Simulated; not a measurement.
An input for the program (FeS2 (Marcasite)):

```yaml
crystal:
  lattice:
    - [4.44, 0.0, 0.0]
    - [0.0, 5.39, 0.0]
    - [0.0, 0.0, 3.37]
  atoms:
    - { symbol: Fe, position: [0.0, 0.0, 0.0] }
    - { symbol: Fe, position: [0.5, 0.5, 0.5] }
    - { symbol: S, position: [0.203, 0.375, 0.0] }
    - { symbol: S, position: [0.297, 0.875, 0.5] }
    - { symbol: S, position: [0.797, 0.625, 0.0] }
    - { symbol: S, position: [0.703, 0.125, 0.5] }
kpoints:
  mp_grid: { grid: [6, 4, 6] }
hamiltonian:
  xc: pbe
scf:
  occupations: { method: fixed }
dielectric: {}
```

The database entry behind the starting cell differs from later determinations by our own check (an axis about 0.6 % short against later determinations), so it need not match the best structure at ambient conditions.

```sh
dft run input.yaml --threads 3 --pin off --max-ram 92160MiB --backend cuda --events-out ev --progress --plain --runs-dir out --devices 1 --max-vram 13GiB  # rebuilt from the run's record
```

Question: How long will it take on 1 × NVIDIA H100 80GB HBM3 (shared by 6 runs) with 3 threads of AMD EPYC 7R13 (Zen 3), shared host, and how much memory?

It took 49 s; on shared hardware allow 24 s to 97 s. Peak host memory was 1.9 GiB.

[Paths, hosts, dates, memory and timing lines, banners, echoed tables and standing remarks are left out of the program output.]

[Logs are printed without paths, hosts, clocks, repeated set-up lines and the standing remarks that a program may print on its own settings, such as how far it seeks lower states.]

[Runs of the session that timed out or met a known fault of the program may be left out.]

[Cells called generated may have been cut or substituted from an entry of the Crystallography Open Database or the Materials Project.]

[Hosts, paths, dates, database ids (printed as entryN), source tags and the programs' standing remarks are cut or masked in the printed files.]
